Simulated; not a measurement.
## The (100) face of WSi2 (18-atom slab): surface electronic structure

Aim: the bands that angle-resolved photoemission would see on the (100) face of WSi2 (18-atom slab), and the vacuum level. Spin–orbit coupling is left out of the bands unless a step names it.

Method: DFT, PBE, plane-wave PAW, scalar-relativistic; PAW set soft_1.

### Step 1. Starting point

Symmetry: I4/mmm, No. 139, tetragonal system. Conventional cell: a = 3.214 Å, b = 3.214 Å, c = 7.830 Å, α = 90.00°, β = 90.00°, γ = 90.00°. Nearest to W lie 10 Si at 2.62 Å. Nearest to Si lie 5 Si at 2.59 to 2.63 Å and 5 W at 2.62 Å. Farther neighbours are not listed.

### Step 2. The crystal that the slab is cut from

The crystal itself, as given and without relaxation, is the reference for what the surface changes.

Input file input.yaml:

```yaml
crystal:
  lattice:
    - [-1.6069, 1.6069, 3.91495]
    - [1.6069, -1.6069, 3.91495]
    - [1.6069, 1.6069, -3.91495]
  atoms:
    - { symbol: W, position: [0.0, 0.0, 0.0] }
    - { symbol: Si, position: [0.6653, 0.6653, 0.0] }
    - { symbol: Si, position: [0.3347, 0.3347, 0.0] }
kpoints:
  mp_grid: { grid: [10, 10, 10] }
scf:
  occupations: { method: fermi_dirac, width: 0.05 }
  n_extra_bands: 4
hamiltonian:
  xc: pbe
  pseudopotentials: { kind: paw, paw: { folder: soft_1 } }
output:
  forces: true
  stress: true
```

The run is started by

```console
dft run input.yaml --threads 4 --pin off --max-ram 14336MiB --backend cpu --events-out ev --progress --plain --runs-dir out
```

Numbers of over 12 decimals in the logs are rounded to 6 here.

What it wrote:

```text
scf.n_extra_bands = 4 over 11 filled bands (N_el = 22.0): the run solves 15 bands
Engine: dft, x86_64-unknown-linux-gnu
Pseudopotentials: kind: paw
Pseudopotential: W, paw, valence charge 14, recommended cutoff 420 eV (normal), soft_1/W.paw
Pseudopotential: Si, paw, valence charge 4, recommended cutoff 420 eV (normal), soft_1/Si.paw
Functional definition: PBE
  parameter kappa = 0.804
  parameter beta = 0.066725
  exchange = pbe_x(kappa = kappa, mu = beta*pi^2/3)
  correlation = pbe_c(beta = beta)
Crystal: 3 atoms, lattice volume = 40.436 Å³
Basis set: ecut = 420 eV, 793 PW (Γ), exchange–correlation on 64×64×64 points (8 copies of the dense FFT grid, shifted against one another)
Bands: 15, of which v1, the nominal top of the filled ones, is band 11 counted from 1 (10 counted from 0)
Symmetry: 16 space group operations
Space group: I4/mmm (ITA 139), of the structure as read, at distance tolerance 3.4e-5 Å
k-points: 102 of 1000
Non-local potential: W, projectors of the file, l = 0: 3, l = 1: 2, l = 2: 2, l = 3: 1
Non-local potential: Si, projectors of the file, l = 0: 2, l = 1: 2, l = 2: 1
PAW form: soft (Blöchl's): semilocal exchange-correlation on the pseudo side does not see the compensation charge
PAW one-centre angular grid: W, 590 points (default); XC on 64 Gauss nodes
PAW one-centre angular grid: Si, 110 points (default); XC on 64 Gauss nodes
Initial density: superposition of atomic densities (chi_scale 0.1, normalization cell, long waves kept (reshape's long-wave potential 0.00 eV rms))
Initial wavefunctions: pseudopotential atomic-orbital guess
Functional: x = pbe(κ = 0.804, μ = 0.219515), c = pbe(β = 0.066725)
SCF iter   1: F=—  HF=-11658.864065 eV  |F-HF|=—  |Δ(HF+E_count)|=         —  Δρ=5.02e-2  dr2=1.07e0  ethr=3.10e-3  ⟨swp⟩=6.0  Hψ=9466  notcnv=0
preconditioner: auto → Kerker (q_TF=auto, 2.465 Å⁻¹)  [metal: Δε(μ)=0.043 eV  Ē_g=8.288 eV  σ=0.050 eV  W_gap=0.21  n_scr=10 (ndim 8)  ℏωp=21.8 eV  f_vac=0.000  D(μ)=0.63/eV (n_scr^D=2)]
SCF iter   2: F=—  HF=-11658.616870 eV  |F-HF|=—  |Δ(HF+E_count)|=   2.47e-1  Δρ=2.65e-2  dr2=2.17e-1  ethr=3.10e-3  ⟨swp⟩=2.3  Hψ=2961  notcnv=0
SCF iter   3: F=—  HF=-11658.553795 eV  |F-HF|=—  |Δ(HF+E_count)|=   6.31e-2  Δρ=7.37e-3  dr2=1.72e-2  ethr=9.88e-4  ⟨swp⟩=2.8  Hψ=2803  notcnv=0
SCF iter   4: F=—  HF=-11658.548843 eV  |F-HF|=—  |Δ(HF+E_count)|=   4.95e-3  Δρ=5.50e-4  dr2=6.58e-5  ethr=7.82e-5  ⟨swp⟩=2.1  Hψ=2640  notcnv=0
SCF iter   5: F=—  HF=-11658.548848 eV  |F-HF|=—  |Δ(HF+E_count)|=   5.68e-6  Δρ=7.34e-5  dr2=1.47e-6  ethr=2.99e-7  ⟨swp⟩=2.6  Hψ=2635  notcnv=0
SCF iter   6: F=-11658.548849 eV  HF=-11658.548849 eV  |F-HF|=1.20e-8  |Δ(HF+E_count)|=   1.95e-7  Δρ=1.50e-5  dr2=8.09e-8  ethr=4.55e-10  ⟨swp⟩=4.4  Hψ=4996  notcnv=0
SCF 1 converged in 6 iterations: F = -11658.548849 eV  dr2 = 8.09e-8
  greatest PAW one-centre occupation: 0.999 electrons in one spin orbital (limit 2), on the W atom at site 0 (counted from 0), in its partial waves of l = 0
SCF converged after 6 iterations
Free energy (F): -11658.548849 eV
Harris-Foulkes:  -11658.548849 eV  (|F-HF|=1.20e-8)
Internal energy: -11658.545521 eV  (E = F + TS)
E sigma→0 (E₀):  -11658.547185 eV
Entropy (-TS):   -0.003328 eV (-1.109 meV/atom)
Fermi energy:    16.664292 eV
--- Per-component energies (eV) ---
  E_band       = -82.028784
  E_kinetic    = 512.877325
  E_local      = -883.756968  (includes V_loc(G=0)·N_el)
  E_nonlocal   = 18.241422
  E_hartree    = 384.392728
  E_xc         = -384.997598
  E_vxc        = -332.912384  (∫ρ·V_xc dr)
  E_paw        = -9600.820012  (= ΣΔE_a)
  E_vpaw       = -165.268796  (= ΣTr[D̂ρ^β])
  E_aug_tail   = 0.000208  (compensation charges beyond the density's cutoff)
  E_ewald      = -1704.482625
  E_smearing   = -0.003328  (= −TS)
  E_closure    = 0.000000  (closes the sum)
  Σ components = -11658.548849   (vs F -11658.548849, Δ=0.00e0)
--- Forces (eV/Å), atoms counted from 1 ---
  atom   1  W      0.00000000     0.00000000    -0.00000000
  atom   2  Si    -0.00000000     0.00000000     0.04448026
  atom   3  Si     0.00000000     0.00000000    -0.04448026
  max |Σ_I F_I| component: 4.16e-17 eV/Å
--- Stress (GPa, compression-positive) ---
        3.252298       0.000000      -0.000000
        0.000000       3.252298      -0.000000
       -0.000000      -0.000000       3.570975
  P = ⅓ Tr σ = 3.3585 GPa (33.585 kbar)
```

Elapsed: 2.8 s, on 4 threads of Intel Xeon at 2.50GHz (Skylake/Cascade Lake), shared host; peak memory 0.39 GiB; 7.5 s of CPU time.

Numbers from this step:

```yaml
free_energy: -11658.5488 eV
energy_at_zero_smearing: -11658.5472 eV
smearing_term_ts: 0.003328 eV
fermi_energy: 16.66 eV
symmetry_operations: 16
pressure: 3.359 GPa
```

At this lattice the functional leaves a pressure of 3.4 GPa, which widens the bands against the functional's own equilibrium.

The run ends at a pressure of 3.36 GPa, with forces up to 0.044 eV/Å.

### Step 3. Relaxing the atoms

System of this step: Si2W. The cell holds 18 atoms: 12 Si and 6 W. Cell: a = 3.214 Å, b = 7.830 Å, c = 24.035 Å, α = 90.0°, β = 90.0°, γ = 90.0°. It derives from Si2W. How the cell was made: stoichiometric; both faces alike. Regions: L1, 3 atoms (2 Si and 1 W); L2, 3 atoms (2 Si and 1 W); L3, 3 atoms (1 W and 2 Si); mid, 3 atoms (2 Si and 1 W); rest, 6 atoms (2 W and 4 Si). Vacuum lies along c.

Levels and vacuum steps follow bond lengths, so the atoms are relaxed first. 6 atoms are held to stand for the bulk.

Input file input.yaml:

```yaml
crystal:
  lattice:
    - [3.2138, 0.0, 0.0]
    - [0.0, 7.8299, 0.0]
    - [0.0, 0.0, 24.0345]
  atoms:
    - { symbol: Si, position: [1.0, 0.6653, 0.667145146] }
    - { symbol: Si, position: [1.0, 0.3347, 0.667145146] }
    - { symbol: W, position: [1.0, 1.0, 0.667145146] }
    - { symbol: Si, position: [0.5, 0.8347, 0.600287087] }
    - { symbol: Si, position: [0.5, 0.1653, 0.600287087] }
    - { symbol: W, position: [0.5, 0.5, 0.600287087] }
    - { symbol: Si, position: [1.0, 0.6653, 0.533429029] }
    - { symbol: Si, position: [1.0, 0.3347, 0.533429029] }
    - { symbol: W, position: [1.0, 1.0, 0.533429029] }
    - { symbol: Si, position: [0.5, 0.8347, 0.466570971] }
    - { symbol: Si, position: [0.5, 0.1653, 0.466570971] }
    - { symbol: W, position: [0.5, 0.5, 0.466570971] }
    - { symbol: W, position: [1.0, 1.0, 0.399712913] }
    - { symbol: Si, position: [1.0, 0.6653, 0.399712913] }
    - { symbol: Si, position: [1.0, 0.3347, 0.399712913] }
    - { symbol: Si, position: [0.5, 0.8347, 0.332854854] }
    - { symbol: Si, position: [0.5, 0.1653, 0.332854854] }
    - { symbol: W, position: [0.5, 0.5, 0.332854854] }
kpoints:
  mp_grid: { grid: [10, 4, 1] }
scf:
  occupations: { method: fermi_dirac, width: 0.05 }
  n_extra_bands: 14
hamiltonian:
  xc: pbe
  pseudopotentials: { kind: paw, paw: { folder: soft_1 } }
output:
  forces: true
  write_potential: true
  volumetric_format: []
relax:
  f_tol: 0.03
  max_steps: 45
  constraints: [{ sites: [6, 7, 8, 9, 10, 11] }]
```

What it wrote:

```text
[...]
Crystal: 18 atoms, lattice volume = 604.798 Å³
Basis set: ecut = 420 eV, 11853 PW (Γ), exchange–correlation on 48×108×324 points (8 copies of the dense FFT grid, shifted against one another)
Bands: 80, of which v1, the nominal top of the filled ones, is band 66 counted from 1 (65 counted from 0)
Symmetry: 8 space group operations
[...]
k-points: 18 of 40
[...]
SCF iter   1: F=—  HF=-69947.165274 eV  |F-HF|=—  |Δ(HF+E_count)|=         —  Δρ=3.35e-2  dr2=3.55e1  ethr=3.10e-3  ⟨swp⟩=12.0  Hψ=8519  notcnv=0  defer=5
[...]
SCF iter   8: F=-69942.549927 eV  HF=-69942.549911 eV  |F-HF|=1.66e-5  |Δ(HF+E_count)|=   6.83e-5  Δρ=3.40e-5  dr2=6.24e-6  ethr=1.70e-8  ⟨swp⟩=13.4  Hψ=15043  notcnv=0
SCF 1 converged in 8 iterations: F = -69942.549927 eV  dr2 = 6.24e-6
[...]
relax step   1: F+E_penalty+E_count = -69942.54992735 eV  Δ(F+E_penalty+E_count) = +0.000e0 eV  max|allowed force component| = 1.658e0 eV/Å  Δτ_max = 0.0000 Å  (8 SCF iters, dr2 threshold 2.25e-5 eV, accepted)
[...]
iter 1 solved again at ethr=8.62e-4 eV; its pass at ethr=3.10e-3 eV (dr2=1.14e0 eV) is discarded
[...]
SCF iter   7: F=-69942.847389 eV  HF=-69942.847391 eV  |F-HF|=1.56e-6  |Δ(HF+E_count)|=   7.22e-5  Δρ=3.47e-5  dr2=1.35e-5  ethr=4.69e-8  ⟨swp⟩=14.7  Hψ=15711  notcnv=0
SCF 2 converged in 7 iterations: F = -69942.847389 eV  dr2 = 1.35e-5
relax step   2: F+E_penalty+E_count = -69942.84738947 eV  Δ(F+E_penalty+E_count) = -2.975e-1 eV  max|allowed force component| = 1.048e0 eV/Å  Δτ_max = 0.1960 Å  (7 SCF iters, dr2 threshold 1.00e-4 eV, accepted)
SCF iter   1: F=—  HF=-69942.979299 eV  |F-HF|=—  |Δ(HF+E_count)|=         —  Δρ=3.72e-3  dr2=2.69e-1  ethr=1.83e-3  ⟨swp⟩=4.1  Hψ=2820  notcnv=0  defer=66
[...]
SCF iter   6: F=-69942.946522 eV  HF=-69942.946500 eV  |F-HF|=2.21e-5  |Δ(HF+E_count)|=   2.78e-5  Δρ=4.93e-5  dr2=1.01e-5  ethr=5.20e-8  ⟨swp⟩=12.9  Hψ=14939  notcnv=0
SCF 3 converged in 6 iterations: F = -69942.946522 eV  dr2 = 1.01e-5
relax step   3: F+E_penalty+E_count = -69942.94652172 eV  Δ(F+E_penalty+E_count) = -9.913e-2 eV  max|allowed force component| = 1.625e-1 eV/Å  Δτ_max = 0.0819 Å  (6 SCF iters, dr2 threshold 6.86e-5 eV, accepted)
[...]
relax step   4: F+E_penalty+E_count = -69942.95236864 eV  Δ(F+E_penalty+E_count) = -5.847e-3 eV  max|allowed force component| = 5.749e-2 eV/Å  Δτ_max = 0.0095 Å  (5 SCF iters, dr2 threshold 1.65e-6 eV, accepted)
SCF iter   1: F=—  HF=-69942.954597 eV  |F-HF|=—  |Δ(HF+E_count)|=         —  Δρ=6.50e-4  dr2=1.19e-2  ethr=2.32e-5  ⟨swp⟩=2.2  Hψ=2703  notcnv=0  defer=66
[...]
SCF iter   7: F=-69942.953843 eV  HF=-69942.953843 eV  |F-HF|=8.55e-8  |Δ(HF+E_count)|=   2.87e-7  Δρ=1.96e-6  dr2=2.20e-8  ethr=7.58e-11  ⟨swp⟩=11.8  Hψ=11048  notcnv=0
SCF 5 converged in 7 iterations: F = -69942.953843 eV  dr2 = 2.20e-8
relax step   5: F+E_penalty+E_count = -69942.95384310 eV  Δ(F+E_penalty+E_count) = -1.474e-3 eV  max|allowed force component| = 1.423e-2 eV/Å  Δτ_max = 0.0111 Å  (7 SCF iters, accepted)
NSCF: frozen V_eff on 18 k-points
the band table was solved once a step of the walk had ended and its energy, with any forces and stress, was formed, with the checks that follow a solve (8562 applications of the Hamiltonian). They found nothing against the state; the energy, forces and stress were not computed again (output.eigenvalues in the input reference)
WARN: The output density's exchange-correlation potential varies sharply where the density is thin. Do not read a vacuum level from v_tot or v_xc, or from such a field of the output density. On a cell that repeats whose density bears no net charge and no dipole along the vacuum's axis use v_es (v_loc + v_h of the components); under efield.dipole_correction with no amplitude use v_es + v_field, which holds any externa [...]
SCF converged after 7 iterations
Free energy (F): -69942.953843 eV
[...]
Internal energy: -69942.869151 eV  (E = F + TS)
E sigma→0 (E₀):  -69942.911497 eV
Entropy (-TS):   -0.084692 eV (-4.705 meV/atom)
Fermi energy:    3.631468 eV
[...]
--- Forces (eV/Å), atoms counted from 1 ---
  atom   1  Si     0.00000000    -0.01423328    -0.01280772
  atom   2  Si     0.00000000     0.01423328    -0.01280772
  atom   3  W      0.00000000     0.00000000    -0.00055853
  atom   4  Si     0.00000000    -0.00272789     0.00456935
  atom   5  Si    -0.00000000     0.00272789     0.00456935
  atom   6  W      0.00000000     0.00000000     0.01233021
  atom   7  Si    -0.00000000     0.23962208     0.14603418
  atom   8  Si    -0.00000000    -0.23962208     0.14603418
  atom   9  W     -0.00000000     0.00000000    -0.13346013
  atom  10  Si    -0.00000000    -0.23962208    -0.14603418
  atom  11  Si    -0.00000000     0.23962208    -0.14603418
  atom  12  W     -0.00000000     0.00000000     0.13346013
  atom  13  W      0.00000000     0.00000000    -0.01233021
  atom  14  Si    -0.00000000     0.00272789    -0.00456935
  atom  15  Si     0.00000000    -0.00272789    -0.00456935
  atom  16  Si     0.00000000     0.01423328     0.01280772
  atom  17  Si     0.00000000    -0.01423328     0.01280772
  atom  18  W      0.00000000     0.00000000     0.00055853
  max |Σ_I F_I| component: 5.55e-17 eV/Å
--- Band table (eV; the first three rows and the last of 18) ---
  k-point 0: bands = [... 62 lower, 3.1961, 3.6797, 3.8915, 3.9799, 3.9817, 4.0866, 4.5746, 4.6198, ... 10 higher]
  k-point 1: bands = [... 62 lower, 3.3047, 3.3097, 3.7182, 3.8987, 4.3374, 4.5093, 4.5879, 4.6632, ... 10 higher]
  k-point 2: bands = [... 62 lower, 3.3157, 3.3157, 3.6984, 3.6984, 4.5307, 4.5307, 4.6873, 4.6873, ... 10 higher]
  k-point 17: bands = [... 62 lower, 3.1456, 3.1456, 3.8925, 3.8925, 3.9610, 3.9610, 4.1434, 4.1434, ... 10 higher]
--- Relaxed structure (5 steps of the walk, 5 accepted, 0 SCFs on fresh bases) ---
  F+E_penalty+E_count = -69942.95384310 eV   max|allowed force component| = 1.423e-2 eV/Å
  atoms:
    - { symbol: Si, position: [1.0, 0.673271, 0.667579] }
    - { symbol: Si, position: [1.0, 0.326729, 0.667579] }
    - { symbol: W, position: [1.0, 1.0, 0.662299] }
    - { symbol: Si, position: [0.5, 0.830873, 0.602477] }
    - { symbol: Si, position: [0.5, 0.169127, 0.602477] }
    - { symbol: W, position: [0.5, 0.5, 0.599866] }
    - { symbol: Si, position: [1.0, 0.6653, 0.533429029] }
    - { symbol: Si, position: [1.0, 0.3347, 0.533429029] }
    - { symbol: W, position: [1.0, 1.0, 0.533429029] }
    - { symbol: Si, position: [0.5, 0.8347, 0.466571] }
    - { symbol: Si, position: [0.5, 0.1653, 0.466571] }
    - { symbol: W, position: [0.5, 0.5, 0.466571] }
    - { symbol: W, position: [1.0, 1.0, 0.400134] }
    - { symbol: Si, position: [1.0, 0.669127, 0.397523] }
    - { symbol: Si, position: [1.0, 0.330873, 0.397523] }
    - { symbol: Si, position: [0.5, 0.826729, 0.332421] }
    - { symbol: Si, position: [0.5, 0.173271, 0.332421] }
    - { symbol: W, position: [0.5, 0.5, 0.337701] }
```

The job ended after 2.3 min (4 threads; peak memory 1.7 GiB; 8.6 min of CPU time).

The steps of the relaxation:

```tsv
step	energy less that of the first step (eV)	largest force component (eV/Å)
1	0.0000	1.6582
2	-0.2975	1.0477
3	-0.3966	0.1625
4	-0.4024	0.0575
5	-0.4039	0.0142
```

Forces are held to the 8 operations that the run works with; a distortion that breaks them can't arise in this run.

The atoms that moved most (Å):

```tsv
atom	dx	dy	dz	length
W3	0.000	0.000	-0.116	0.116
W18	0.000	0.000	0.116	0.116
Si2	0.000	-0.062	0.010	0.063
Si17	0.000	0.062	-0.010	0.063
Si16	0.000	-0.062	-0.010	0.063
Si1	0.000	0.062	0.010	0.063
Si15	0.000	-0.030	-0.053	0.061
Si14	0.000	0.030	-0.053	0.061
```

Numbers from this step:

```
free energy               : -69942.9538 eV
energy at zero smearing   : -69942.9115 eV
smearing term TS          : 0.08469 eV
Fermi energy              : 3.631 eV
symmetry operations       : 8
work function, upper face : 4.913 eV
work function, lower face : 4.913 eV
```

The relaxation ends 22 meV an atom lower, with a largest force component of 0.014 eV/Å on the free atoms.

[end of part 1 of 4]

[Logs are printed without paths, hosts, clocks, repeated set-up lines and the standing remarks that a program may print on its own settings, such as how far it seeks lower states.]

[Hosts, paths, dates, database ids (printed as entryN), source tags and the programs' standing remarks are cut or masked in the printed files.]

[Maps of the electrostatic potential energy from the program leave out the sawtooth potential of an applied field or a dipole correction, so their vacuum need not be flat; work functions include it.]
